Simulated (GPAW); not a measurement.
# TlBr: what the settings do to the optical spectrum

Settings are changed, step by step, from a base run on TlBr.

Method: DFT, LDA, plane-wave PAW (GPAW data sets), scalar-relativistic, RPA, optical limit, in GPAW 26.7.0.

Most raw output is cut from this account.

### Step 1. The structure

The structure is cubic, space group Pm-3m (No. 221). The conventional cell has a = 3.980 Å, b = 3.980 Å, c = 3.980 Å, α = 90.00°, β = 90.00°, γ = 90.00°. Nearest to Tl lie 8 Br at 3.45 Å. Br has 8 Tl at 3.45 Å nearest. Farther neighbours and most contacts between anions are not listed.

Coordinates:

```cif
data_structure
_symmetry_space_group_name_H-M 'Pm-3m'
_symmetry_Int_Tables_number 221
_cell_length_a 3.9800
_cell_length_b 3.9800
_cell_length_c 3.9800
_cell_angle_alpha 90.000
_cell_angle_beta 90.000
_cell_angle_gamma 90.000
_cell_volume 63.04
loop_
_atom_site_label
_atom_site_type_symbol
_atom_site_symmetry_multiplicity
_atom_site_Wyckoff_symbol
_atom_site_fract_x
_atom_site_fract_y
_atom_site_fract_z
_atom_site_occupancy
Tl1 Tl 1 a 0.00000 0.00000 0.00000 1
Br1 Br 1 b 0.50000 0.50000 0.50000 1
```

### Step 2. Ground state

First the ground state: is it a metal or has it a gap?

This step: DFT, LDA, plane-wave PAW (GPAW data sets), scalar-relativistic, ground state (GPAW 26.7.0).

Contents of gs.py:

```python
from ase import Atoms
from ase.dft.bandgap import bandgap
from gpaw import GPAW, PW, FermiDirac

atoms = Atoms(['Tl', 'Br'],
              cell=[[3.980000000000, 0.000000000000, 0.000000000000],
                    [0.000000000000, 3.980000000000, 0.000000000000],
                    [0.000000000000, 0.000000000000, 3.980000000000]],
              scaled_positions=[[0.000000000000, 0.000000000000, 0.000000000000],
                                [0.500000000000, 0.500000000000, 0.500000000000]],
              pbc=[True, True, True])
atoms.calc = GPAW(mode=PW(450), xc='LDA', kpts={'size': (6, 6, 6), 'gamma': True},
                  occupations=FermiDirac(0.05), maxiter=150, txt='gs.txt')
print('energy (eV)', atoms.get_potential_energy())
print('Fermi level (eV)', atoms.calc.get_fermi_level())
print('valence electrons', atoms.calc.get_number_of_electrons())
print('gap (eV)', bandgap(atoms.calc, output=None)[0])
print('direct gap (eV)', bandgap(atoms.calc, direct=True, output=None)[0])
atoms.calc.write('gs.gpw')
```

Command:

```
$ OMP_NUM_THREADS=1 python gs.py
```

It took 3.9 s on 1 thread of Arm Neoverse V2, shared host; peak memory 0.14 GiB.

Numbers from this step:

- energy: -6.724 eV
- Fermi energy: 3.624 eV
- gap on the k-mesh: 1.627 eV
- direct gap on the mesh: 1.627 eV
- electrons: 20

There is a gap, 1.63 eV on this mesh (points off the mesh can give less), so no carriers' term is needed.

### Step 3. Bands for the response

The response needs many more empty bands than the density does.

This step: DFT, LDA, plane-wave PAW (GPAW data sets), scalar-relativistic, bands at fixed density (GPAW 26.7.0).

Contents of nscf.py:

```python
from ase.dft.bandgap import bandgap
from gpaw import GPAW, FermiDirac

calc = GPAW('gs.gpw').fixed_density(kpts={'size': (10, 10, 10), 'gamma': True}, nbands=48, convergence={'bands': 42},
                                    occupations=FermiDirac(0.001), txt='nscf.txt')
print('gap (eV)', bandgap(calc, output=None)[0])
print('direct gap (eV)', bandgap(calc, direct=True, output=None)[0])
print('top band over the Fermi level (eV)', min(calc.get_eigenvalues(kpt=k)[41] for k in range(len(calc.get_ibz_k_points()))) - calc.get_fermi_level())
calc.write('full.gpw', mode='all')
```

Command:

```
$ OMP_NUM_THREADS=1 python nscf.py
```

Wall time 57 s (1 thread); peak memory 0.21 GiB.

### Step 4. Dielectric function, RPA

Transitions between filled and empty bands, summed over the zone, give the optical response, so mesh, band count and broadening shape it.

The induced potential is part of this response.

This step: DFT, LDA, plane-wave PAW (GPAW data sets), scalar-relativistic, RPA, optical limit (GPAW 26.7.0).

Contents of df.py:

```python
from gpaw.response.df import DielectricFunction

df = DielectricFunction('full.gpw', frequencies={'type': 'nonlinear', 'domega0': 0.03, 'omega2': 8},
                        ecut=80,
                        eta=0.1,
                        nbands=42,
                        txt='df.txt')
for direction in ['x']:
    df.get_dielectric_function(xc='RPA', direction=direction, filename=f'df_{direction}.csv')
```

Command:

```
$ OMP_NUM_THREADS=1 python df.py
```

It took 8.7 s on 1 thread; peak memory 0.4 GiB.

Read-outs, printed or worked out from the files:

```
electronic dielectric constant ε∞, mean over x, y and z (by symmetry where fewer were run) : 6.041
main peak of Im epsilon, first axis                                                        : 4.822 eV
```

The Im ε, E ∥ x has structure finer than the step of the table below, so its rows give means over 1 eV, whole bins alone (the curve runs from 0 to 19.9 eV). Peaks (eV: height): 3.7: 8.50, 4.8: 12.4, 9.8: 2.72.

Values under the direct gap are tails of Lorentzian lines. Im ε, E ∥ x against photon energy; means over each step:

```csv
photon energy (eV),"Im ε, E ∥ x"
1,0.102
2,0.880
3,3.01
4,7.61
5,9.03
6,4.52
7,3.19
8,1.53
9,2.14
10,1.73
11,1.16
12,1.06
13,1.10
14,1.15
15,1.000
16,1.17
17,0.600
18,0.414
19,0.419
```

### Step 5. Coarser mesh, 6×6×6

The spectrum is a sum over the zone, so the mesh is the first thing to converge.

This step: DFT, LDA, plane-wave PAW (GPAW data sets), scalar-relativistic, bands at fixed density (GPAW 26.7.0).

Changes to nscf.py since step 3:

```diff
@@ -3,3 +3,3 @@
 
-calc = GPAW('gs.gpw').fixed_density(kpts={'size': (10, 10, 10), 'gamma': True}, nbands=48, convergence={'bands': 42},
+calc = GPAW('gs.gpw').fixed_density(kpts={'size': (6, 6, 6), 'gamma': True}, nbands=48, convergence={'bands': 42},
                                     occupations=FermiDirac(0.001), txt='nscf.txt')
```

Command:

```
$ OMP_NUM_THREADS=1 python nscf.py
```

Run time: 21 s. Hardware: 1 thread; peak memory 0.16 GiB.

Against step 3 (now k-mesh 6×6×6), the gap on the k-mesh stays at 1.63 eV.

### Step 6. Dielectric function on the coarser mesh, 6×6×6

A change of the response mesh tests the sum over the zone.

This step: DFT, LDA, plane-wave PAW (GPAW data sets), scalar-relativistic, RPA, optical limit (GPAW 26.7.0).

df.py is that of step 4.

Command:

```
$ OMP_NUM_THREADS=1 python df.py
```

The job ended after 5.1 s (1 thread; peak memory 0.4 GiB).

This step gave:

| Item | Value |
| --- | --- |
| electronic dielectric constant ε∞, mean over x, y and z (by symmetry where fewer were run) | 6.264 |
| centre of weight of the strongest loss peak in the window | 17.20 eV |

The sum runs over mesh points 0.26 Å⁻¹ apart with no interpolation, so peaks are partly noise of the mesh and static values carry its error.

The Im ε has structure finer than the step of the table below, so its rows give means over 1 eV, whole bins alone (the curve runs from 0 to 19.9 eV). Peaks (eV: height): base run 3.7: 8.50, 4.8: 12.4, 9.8: 2.72; dielectric function on the coarser mesh, 6×6×6 1.6: 2.84, 2.4: 3.27, 3.3: 9.96, 3.9: 10.6, 4.9: 14.0, 5.6: 7.11, 6.5: 5.52.

The runs together. The Im ε by photon energy; means over each step:

```csv
photon energy (eV),base run,"dielectric function on the coarser mesh, 6×6×6"
1,0.102,0.221
2,0.880,1.50
3,3.01,3.58
4,7.61,6.65
5,9.03,9.07
6,4.52,4.62
7,3.19,3.15
8,1.53,1.67
9,2.14,2.18
10,1.73,1.65
11,1.16,1.14
12,1.06,1.05
13,1.10,1.13
14,1.15,1.09
15,1.000,1.02
16,1.17,1.19
17,0.600,0.561
18,0.414,0.455
19,0.419,0.452
```

ε∞ goes from 6.04 to 6.26, in 40 % of the base run's time with the bands' step included (this step alone took 5.1 s, against 8.7 s).

### Step 7. Summary of results

| Property | Result |
| --- | --- |
| electronic dielectric constant ε∞, mean over x, y and z (by symmetry where fewer were run) (RPA) | 6.04 |
| main peak of Im epsilon, first axis | 4.82 eV |

ε∞ moves in “dielectric function on the coarser mesh, 6×6×6” (+4 %). On the mesh the gap is 1.63 eV and the least direct gap 1.63 eV. Excitons and phonon-assisted transitions are missing; LDA gaps are as a rule too small, which pulls the onset down and ε∞ up, while the missing spin-orbit coupling works the other way with such heavy atoms. Spin-orbit coupling is left out although heavy atoms are present. The sum runs over mesh points, so small or evenly spaced maxima can still be ripples of the mesh.

[Machine, clock and banner lines and Python warnings are left out of the logs.]

[Logs are printed without paths, hosts, clocks, repeated set-up lines and the standing remarks that a program may print on its own settings, such as how far it seeks lower states.]

[Hosts, paths, dates, database ids (printed as entryN), source tags and the programs' standing remarks are cut or masked in the printed files.]
